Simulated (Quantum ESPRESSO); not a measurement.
# Bands by layer and vacuum level of monolayer T-ZrS2, strain +2 %, part 3 of 4

Aim: the bands that angle-resolved photoemission would see on monolayer T-ZrS2, strain +2 %, and the vacuum level.

Quantum ESPRESSO 7.5; DFT, PBEsol, plane waves, ultrasoft GBRV pseudopotentials, scalar-relativistic.

So far, gap on the k-mesh (eV): step 2 (relaxing the atoms) 1.27; step 3 (self-consistent run) 1.28.

## (5) Bands by layer

The bands are solved at chosen points on the fixed potential, and their plane-wave coefficients give each state's share by layer.

Input file bands.in:

```
&control
  calculation = 'bands'
  prefix = 'pes'
  outdir = './tmp'
  pseudo_dir = './pp'
  verbosity = 'high'
/
&system
  ibrav = 0
  nat = 3
  ntyp = 2
  ecutwfc = 40.0
  ecutrho = 200.0
  occupations = 'smearing'
  nbnd = 20
  smearing = 'fd'
  degauss = 0.00147
/
&electrons
  conv_thr = 1.8e-08
  mixing_beta = 0.3
  electron_maxstep = 120
  mixing_mode = 'local-TF'
  diago_full_acc = .true.
/
ATOMIC_SPECIES
S 32.0600 s_pbesol_v1.4.uspp.F.UPF
Zr 91.2240 zr_pbesol_v1.uspp.F.UPF
CELL_PARAMETERS angstrom
 3.702598950 0.000000000 0.000000000
 -1.851299480 3.206543260 0.000000000
 0.000000000 0.000000000 17.915639650
ATOMIC_POSITIONS crystal
S 0.333333330 0.666666670 0.578636250
Zr 0.000000000 0.000000000 0.500000000
S 0.666666670 0.333333330 0.421363750
K_POINTS crystal
48
 0.33333333 0.33333333 0.00000000 1
 0.31666667 0.31666667 0.00000000 1
 0.30000000 0.30000000 0.00000000 1
 0.28333333 0.28333333 0.00000000 1
 0.26666667 0.26666667 0.00000000 1
 0.25000000 0.25000000 0.00000000 1
 ! [... 40 more points ...]
 0.36666667 0.26666667 0.00000000 1
 0.35000000 0.30000000 0.00000000 1
```

Started as:

```
$ OMP_NUM_THREADS=1 mpirun -n 4 pw.x -nk 4 -in bands.in > bands.out
```

What it wrote:

```text
[banner, memory and clock lines left out]
Program PWSCF v.7.5 starts

          URL

     Atomic positions and unit cell read from directory:
     ./tmp/pes.save/

     Message from routine setup:
     using ibrav=0 with symmetry is DISCOURAGED, use correct ibrav instead

     G-vector sticks info

     bravais-lattice index     =            0
     lattice parameter (alat)  =       6.9969  a.u.
     unit-cell volume          =    1435.3992 (a.u.)^3
     number of atoms/cell      =            3
     number of atomic types    =            2
     number of electrons       =        24.00
     number of Kohn-Sham states=           20
     kinetic-energy cutoff     =      40.0000  Ry
     charge density cutoff     =     200.0000  Ry
     Exchange-correlation= SLA  PW   PSX  PSC
                           (   1   4  10   8   0   0   0)

     celldm(1)=   6.996898  celldm(2)=   0.000000  celldm(3)=   0.000000
     celldm(4)=   0.000000  celldm(5)=   0.000000  celldm(6)=   0.000000

     crystal axes: (cart. coord. in units of alat)
               a(1) = (   1.000000   0.000000   0.000000 )
               a(2) = (  -0.500000   0.866025   0.000000 )
               a(3) = (   0.000000   0.000000   4.838666 )

     reciprocal axes: (cart. coord. in units 2 pi/alat)
               b(1) = (  1.000000  0.577351 -0.000000 )
               b(2) = (  0.000000  1.154701  0.000000 )
               b(3) = (  0.000000 -0.000000  0.206669 )

     PseudoPot. # 1 for S  read from file:
     ./pp/s_pbesol_v1.4.uspp.F.UPF
     Pseudo is Ultrasoft + core correction, Zval =  6.0
     Generated by new atomic code, or converted to UPF format
     Using radial grid of  907 points,  6 beta functions with:
                l(1) =   0
                l(2) =   0
                l(3) =   1
                l(4) =   1
                l(5) =   2
                l(6) =   2
     Q(r) pseudized with  8 coefficients,  rinner =    1.300   1.300   1.300
                                                       1.300   1.300

     PseudoPot. # 2 for Zr read from file:
     ./pp/zr_pbesol_v1.uspp.F.UPF
     Pseudo is Ultrasoft + core correction, Zval = 12.0
     Generated by new atomic code, or converted to UPF format
     Using radial grid of  887 points,  6 beta functions with:
                l(1) =   0
                l(2) =   0
                l(3) =   1
                l(4) =   1
                l(5) =   2
                l(6) =   2
     Q(r) pseudized with  6 coefficients,  rinner =    1.200   1.200   1.200
                                                       1.200   1.200

     atomic species   valence    mass     pseudopotential
     S                 6.00    32.06000     S ( 1.00)
     Zr               12.00    91.22400     Zr( 1.00)

     12 Sym. Ops., with inversion, found

                                    s                        frac. trans.

      isym =  1     identity

 cryst.   s( 1) = (     1          0          0      )
                  (     0          1          0      )
                  (     0          0          1      )

 cart.    s( 1) = (  1.0000000 -0.0000000  0.0000000 )
                  (  0.0000000  1.0000000  0.0000000 )
                  (  0.0000000  0.0000000  1.0000000 )

      isym =  2     180 deg rotation - cart. axis [1,0,0]

 cryst.   s( 2) = (     1          0          0      )
                  (    -1         -1          0      )
                  (     0          0         -1      )

 cart.    s( 2) = (  1.0000000  0.0000000  0.0000000 )
                  (  0.0000000 -1.0000000  0.0000000 )
                  (  0.0000000  0.0000000 -1.0000000 )

      isym =  3     120 deg rotation - cryst. axis [0,0,1]

 cryst.   s( 3) = (     0          1          0      )
                  (    -1         -1          0      )
                  (     0          0          1      )

 cart.    s( 3) = ( -0.5000000 -0.8660258  0.0000000 )
                  (  0.8660250 -0.5000000  0.0000000 )
                  (  0.0000000  0.0000000  1.0000000 )

      isym =  4     120 deg rotation - cryst. axis [0,0,-1]

 cryst.   s( 4) = (    -1         -1          0      )
                  (     1          0          0      )
                  (     0          0          1      )

 cart.    s( 4) = ( -0.5000000  0.8660258  0.0000000 )
                  ( -0.8660250 -0.5000000  0.0000000 )
                  (  0.0000000  0.0000000  1.0000000 )

      isym =  5     180 deg rotation - cryst. axis [0,1,0]

 cryst.   s( 5) = (    -1         -1          0      )
[...]
cart.    s( 5) = ( -0.5000000 -0.8660258  0.0000000 )
[...]
isym =  6     180 deg rotation - cryst. axis [1,1,0]

 cryst.   s( 6) = (     0          1          0      )
[...]
cart.    s( 6) = ( -0.5000000  0.8660258  0.0000000 )
[...]
isym =  7     inversion

 cryst.   s( 7) = (    -1          0          0      )
[...]
cart.    s( 7) = ( -1.0000000  0.0000000  0.0000000 )
[...]
isym =  8     inv. 180 deg rotation - cart. axis [1,0,0]

 cryst.   s( 8) = (    -1          0          0      )
[...]
cart.    s( 8) = ( -1.0000000 -0.0000000  0.0000000 )
[...]
isym =  9     inv. 120 deg rotation - cryst. axis [0,0,1]

 cryst.   s( 9) = (     0         -1          0      )
[...]
cart.    s( 9) = (  0.5000000  0.8660258  0.0000000 )
[...]
isym = 10     inv. 120 deg rotation - cryst. axis [0,0,-1]

 cryst.   s(10) = (     1          1          0      )
[...]
cart.    s(10) = (  0.5000000 -0.8660258  0.0000000 )
[...]
isym = 11     inv. 180 deg rotation - cryst. axis [0,1,0]

 cryst.   s(11) = (     1          1          0      )
                  (     0         -1          0      )
                  (     0          0          1      )

 cart.    s(11) = (  0.5000000  0.8660258  0.0000000 )
                  (  0.8660250 -0.5000000  0.0000000 )
                  (  0.0000000  0.0000000  1.0000000 )

      isym = 12     inv. 180 deg rotation - cryst. axis [1,1,0]

 cryst.   s(12) = (     0         -1          0      )
                  (    -1          0          0      )
                  (     0          0          1      )

 cart.    s(12) = (  0.5000000 -0.8660258  0.0000000 )
                  ( -0.8660250 -0.5000000  0.0000000 )
                  (  0.0000000  0.0000000  1.0000000 )

   Cartesian axes

     site n.     atom                  positions (alat units)
         1        S      tau(   1) = (  -0.0000000   0.5773500   2.7998275  )
[...]
k(    7) = (   0.2333333   0.4041454   0.0000000), wk =   0.0416667
        k(    8) = (   0.2166667   0.3752779   0.0000000), wk =   0.0416667
        k(    9) = (   0.2000000   0.3464103   0.0000000), wk =   0.0416667
        k(   10) = (   0.1833333   0.3175428   0.0000000), wk =   0.0416667
        k(   11) = (   0.1666667   0.2886753   0.0000000), wk =   0.0416667
        k(   12) = (   0.1500000   0.2598077   0.0000000), wk =   0.0416667
        k(   13) = (   0.1333333   0.2309402   0.0000000), wk =   0.0416667
        k(   14) = (   0.1166667   0.2020727   0.0000000), wk =   0.0416667
        k(   15) = (   0.1000000   0.1732052   0.0000000), wk =   0.0416667
        k(   16) = (   0.0833333   0.1443376   0.0000000), wk =   0.0416667
[...]
cryst. coord.
[...]
k(   41) = (   0.4666667   0.0666667   0.0000000), wk =   0.0416667
        k(   42) = (   0.4500000   0.1000000   0.0000000), wk =   0.0416667
        k(   43) = (   0.4333333   0.1333333   0.0000000), wk =   0.0416667
        k(   44) = (   0.4166667   0.1666667   0.0000000), wk =   0.0416667
        k(   45) = (   0.4000000   0.2000000   0.0000000), wk =   0.0416667
        k(   46) = (   0.3833333   0.2333333   0.0000000), wk =   0.0416667
        k(   47) = (   0.3666667   0.2666667   0.0000000), wk =   0.0416667
        k(   48) = (   0.3500000   0.3000000   0.0000000), wk =   0.0416667

     Dense  grid:    68553 G-vectors     FFT dimensions: (  32,  32, 160)

     Smooth grid:    49043 G-vectors     FFT dimensions: (  30,  30, 144)

     Dynamical RAM for                 wfc:       1.87 MB

     Dynamical RAM for     wfc (w. buffer):       1.87 MB

     Dynamical RAM for           str. fact:       2.09 MB

     Dynamical RAM for           local pot:       0.00 MB

     Dynamical RAM for          nlocal pot:       5.05 MB

     Dynamical RAM for                qrad:       2.27 MB

     Dynamical RAM for          rho,v,vnew:       6.89 MB

     Dynamical RAM for           G-vectors:       4.30 MB

     Dynamical RAM for          h,s,v(r/c):       0.07 MB

     Dynamical RAM for          <psi|beta>:       0.02 MB

     Dynamical RAM for                 psi:       3.74 MB

     Dynamical RAM for                hpsi:       3.74 MB

     Dynamical RAM for                spsi:       3.74 MB

     Dynamical RAM for      wfcinit/wfcrot:       3.75 MB

     Dynamical RAM for           addusdens:      49.95 MB

     The potential is recalculated from file :
     ./tmp/pes.save/charge-density

     negative rho (up, down):  6.358E-02 0.000E+00
     Starting wfcs are   21 randomized atomic wfcs

     Band Structure Calculation
     Davidson diagonalization with overlap

     Computing kpt #:     1  of    12 on this pool

     Computing kpt #:     2  of    12 on this pool

     Computing kpt #:     3  of    12 on this pool

     Computing kpt #:     4  of    12 on this pool

     Computing kpt #:     5  of    12 on this pool

     Computing kpt #:     6  of    12 on this pool

     Computing kpt #:     7  of    12 on this pool

     Computing kpt #:     8  of    12 on this pool

     Computing kpt #:     9  of    12 on this pool

     Computing kpt #:    10  of    12 on this pool

     Computing kpt #:    11  of    12 on this pool

     Computing kpt #:    12  of    12 on this pool

     ethr =  7.50E-11,  avg # of iterations = 63.1

     End of band structure calculation

          k = 0.3333 0.5774 0.0000 (  6135 PWs)   bands (ev):

   -50.9311 -29.0706 -29.0705 -28.9883 -13.3983 -13.3983  -5.4299  -5.4299
    -5.3037  -3.9211  -3.9211  -3.6828   0.0438   0.9921   0.9921   3.1364
     3.1364   6.5415   6.7749   6.8474

          k = 0.3167 0.5485 0.0000 (  6137 PWs)   bands (ev):

   -50.9312 -29.0826 -29.0572 -28.9885 -13.4229 -13.3785  -5.5285  -5.4290
    -5.1853  -3.9638  -3.9242  -3.6401   0.0411   0.9394   1.0386   2.9901
     3.3036   6.5228   6.5592   6.7426

          k = 0.3000 0.5196 0.0000 (  6143 PWs)   bands (ev):

   -50.9314 -29.0920 -29.0437 -28.9891 -13.4445 -13.3726  -5.6361  -5.4214
    -5.0264  -4.0377  -3.9484  -3.5481   0.0395   0.8754   1.0783   2.8658
     3.4802   6.3245   6.4665   6.6048

          k = 0.2833 0.4907 0.0000 (  6139 PWs)   bands (ev):

   -50.9319 -29.0983 -29.0302 -28.9902 -13.4624 -13.3827  -5.7067  -5.4117
    -4.8758  -4.1045  -3.9945  -3.4363   0.0417   0.8028   1.1071   2.7650
     3.6398   6.1118   6.3425   6.5178

          k = 0.2667 0.4619 0.0000 (  6141 PWs)   bands (ev):

   -50.9325 -29.1011 -29.0172 -28.9916 -13.4758 -13.4101  -5.7358  -5.4046
    -4.7435  -4.1480  -4.0595  -3.3134   0.0433   0.7240   1.1312   2.6825
     3.7495   5.9399   6.1812   6.4809

          k = 0.2500 0.4330 0.0000 (  6155 PWs)   bands (ev):

   -50.9333 -29.1003 -29.0058 -28.9923 -13.4845 -13.4549  -5.7229  -5.4041
    -4.6404  -4.1593  -4.1350  -3.1833   0.0371   0.6409   1.1617   2.6093
     3.7757   5.8251   6.0116   6.4700

          k = 0.2333 0.4041 0.0000 (  6141 PWs)   bands (ev):

   -50.9343 -29.0957 -29.0014 -28.9871 -13.5163 -13.4883  -5.6696  -5.4112
    -4.5840  -4.2024  -4.1340  -3.0494   0.0195   0.5552   1.2053   2.5389
     3.7016   5.7604   5.8244   6.4723

          k = 0.2167 0.3753 0.0000 (  6139 PWs)   bands (ev):

   -50.9355 -29.0876 -29.0034 -28.9765 -13.5926 -13.4873  -5.5802  -5.4240
    -4.5969  -4.2353  -4.0723  -2.9157  -0.0073   0.4686   1.2573   2.4730
     3.5412   5.6128   5.7036   6.4104

          k = 0.2000 0.3464 0.0000 (  6143 PWs)   bands (ev):

[...]
3.3271   5.3846   5.6067   6.2491

          k = 0.1833 0.3175 0.0000 (  6147 PWs)   bands (ev):

[...]
3.0924   5.1518   5.4572   6.0460

          k = 0.1667 0.2887 0.0000 (  6139 PWs)   bands (ev):

[...]
2.8649   4.9232   5.2733   5.8250

          k = 0.1500 0.2598 0.0000 (  6135 PWs)   bands (ev):

[...]
2.6676   4.7029   5.0767   5.5982

          k = 0.1333 0.2309 0.0000 (  6131 PWs)   bands (ev):

[...]
2.5963   4.4922   4.8813   5.3714

          k = 0.1167 0.2021 0.0000 (  6115 PWs)   bands (ev):

[...]
2.7074   4.2905   4.6949   5.1493

          k = 0.1000 0.1732 0.0000 (  6093 PWs)   bands (ev):

[...]
2.8211   4.0961   4.5216   4.9386

          k = 0.0833 0.1443 0.0000 (  6091 PWs)   bands (ev):

[...]
2.9287   3.9092   4.3637   4.7489

[...]
k = 0.4667 0.3464 0.0000 (  6149 PWs)   bands (ev):

[...]
4.1764   4.4134   5.1432   6.4806

          k = 0.4500 0.3753 0.0000 (  6141 PWs)   bands (ev):

[...]
4.1149   4.6454   5.2863   6.6485

          k = 0.4333 0.4041 0.0000 (  6155 PWs)   bands (ev):

[...]
4.0277   4.9090   5.4786   6.8540

          k = 0.4167 0.4330 0.0000 (  6165 PWs)   bands (ev):

[...]
3.9156   5.1962   5.7090   6.9094

          k = 0.4000 0.4619 0.0000 (  6155 PWs)   bands (ev):

   -50.9320 -29.1176 -29.0089 -28.9906 -13.5573 -13.2890  -6.0072  -5.3141
    -4.5335  -4.1850  -3.9881  -3.4038  -0.1868   1.0049   1.0598   2.8791
     3.7812   5.5025   5.9601   6.8725

          k = 0.3833 0.4907 0.0000 (  6153 PWs)   bands (ev):

   -50.9316 -29.1072 -29.0249 -28.9897 -13.5120 -13.3158  -5.8642  -5.3637
    -4.7485  -4.1037  -3.9835  -3.4760  -0.0733   0.9551   1.0613   2.8654
     3.6289   5.8235   6.2050   6.8547

          k = 0.3667 0.5196 0.0000 (  6151 PWs)   bands (ev):

   -50.9314 -29.0957 -29.0410 -28.9890 -13.4682 -13.3437  -5.7093  -5.3991
    -4.9695  -4.0240  -3.9592  -3.5596   0.0010   0.9364   1.0533   2.9057
     3.4652   6.1544   6.4030   6.8594

          k = 0.3500 0.5485 0.0000 (  6149 PWs)   bands (ev):

   -50.9312 -29.0835 -29.0565 -28.9885 -13.4292 -13.3715  -5.5489  -5.4207
    -5.1724  -3.9530  -3.9350  -3.6413   0.0360   0.9522   1.0306   2.9988
     3.2979   6.4878   6.5132   6.8752

     XML data file, pseudopotentials, collected wavefunctions

                                        0.00s GPU  (     821 calls)
```

The job ended after 27 s (4 MPI ranks of Intel Xeon Platinum 8488C (Sapphire Rapids), shared host; 1.8 min of CPU time).

A(k,E), total over k along the path and E. Zero: valence-band maximum.

Values in eV⁻¹, 12 rows by 16 columns, each cell a mean:
```
0.37 0.68 0.89 1.19 1.26 0.79 0.37 0.56 0.96 0.97 0.52 0.26 0.25 0.27 0.39 0.36
1.47 1.26 1.03 0.96 0.87 0.52 0.33 0.40 0.72 1.07 1.40 1.52 1.54 1.54 1.51 1.49
1.11 1.33 1.51 1.51 1.46 1.25 1.03 1.14 1.27 0.93 0.49 0.32 0.28 0.36 0.82 1.08
0.22 0.23 0.28 0.38 0.59 1.16 1.56 1.39 0.93 0.86 0.85 0.82 0.81 0.81 0.45 0.23
0.11 0.12 0.15 0.25 0.33 0.45 1.06 0.69 0.37 0.32 0.24 0.23 0.24 0.17 0.12 0.11
0.28 0.54 0.87 0.93 1.44 2.16 1.70 2.04 1.83 1.48 1.38 1.22 1.09 0.71 0.42 0.28
2.29 1.90 1.50 1.51 1.18 0.43 0.32 0.33 0.82 0.82 0.80 1.19 1.33 1.81 2.13 2.29
1.32 1.60 1.72 1.82 1.50 1.52 1.58 1.56 1.47 1.94 2.16 2.02 2.07 1.90 1.62 1.33
1.67 1.49 1.43 1.18 1.25 1.13 1.04 1.07 1.22 1.16 1.11 0.81 0.49 0.69 1.27 1.65
0.14 0.15 0.13 0.11 0.11 0.13 0.15 0.14 0.12 0.11 0.16 0.42 0.67 0.55 0.25 0.14
0.05 0.05 0.05 0.04 0.04 0.05 0.05 0.05 0.04 0.04 0.05 0.06 0.07 0.06 0.06 0.05
0.03 0.03 0.03 0.03 0.02 0.03 0.03 0.03 0.03 0.03 0.03 0.03 0.03 0.03 0.03 0.03
```
Columns: k along the path (Å⁻¹) from 0 to 2.68; rows upwards: E (eV) from -7.01 to 4.91.

A(k,E), top over k along the path and E. Zero: valence-band maximum.

Values in eV⁻¹, 12 rows by 16 columns, each cell a mean:
```
0.06 0.13 0.19 0.28 0.32 0.22 0.11 0.16 0.25 0.23 0.11 0.04 0.03 0.04 0.07 0.06
0.17 0.12 0.11 0.15 0.18 0.13 0.09 0.10 0.17 0.21 0.19 0.11 0.06 0.08 0.13 0.17
0.12 0.19 0.28 0.29 0.27 0.25 0.24 0.24 0.23 0.15 0.07 0.04 0.03 0.04 0.11 0.12
0.03 0.04 0.05 0.07 0.11 0.18 0.20 0.20 0.16 0.17 0.18 0.17 0.16 0.16 0.08 0.03
0.02 0.03 0.04 0.08 0.10 0.14 0.37 0.23 0.11 0.09 0.07 0.06 0.06 0.04 0.03 0.02
0.08 0.17 0.30 0.31 0.46 0.72 0.57 0.68 0.60 0.49 0.46 0.39 0.33 0.21 0.12 0.08
0.68 0.56 0.47 0.48 0.38 0.13 0.09 0.09 0.26 0.26 0.25 0.35 0.39 0.53 0.63 0.68
0.36 0.44 0.50 0.51 0.38 0.35 0.35 0.36 0.36 0.53 0.63 0.57 0.57 0.53 0.45 0.37
0.44 0.39 0.41 0.31 0.31 0.28 0.25 0.26 0.30 0.30 0.31 0.22 0.13 0.18 0.33 0.44
0.04 0.04 0.04 0.03 0.03 0.03 0.04 0.04 0.03 0.03 0.04 0.11 0.16 0.14 0.06 0.04
0.01 0.01 0.01 0.01 0.01 0.01 0.01 0.01 0.01 0.01 0.01 0.02 0.02 0.02 0.01 0.01
0.01 0.01 0.01 0.01 0.01 0.01 0.01 0.01 0.01 0.01 0.01 0.01 0.01 0.01 0.01 0.01
```
Columns: k along the path (Å⁻¹) from 0 to 2.68; rows upwards: E (eV) from -7.01 to 4.91.

[end of part 3 of 4]

[Logs are printed without paths, hosts, clocks, repeated set-up lines and the standing remarks that a program may print on its own settings, such as how far it seeks lower states.]

[Hosts, paths, dates, database ids (printed as entryN), source tags and the programs' standing remarks are cut or masked in the printed files.]

[Maps of the electrostatic potential energy from the unnamed code leave out the sawtooth potential of an applied field or a dipole correction, so their vacuum need not be flat; work functions include it.]
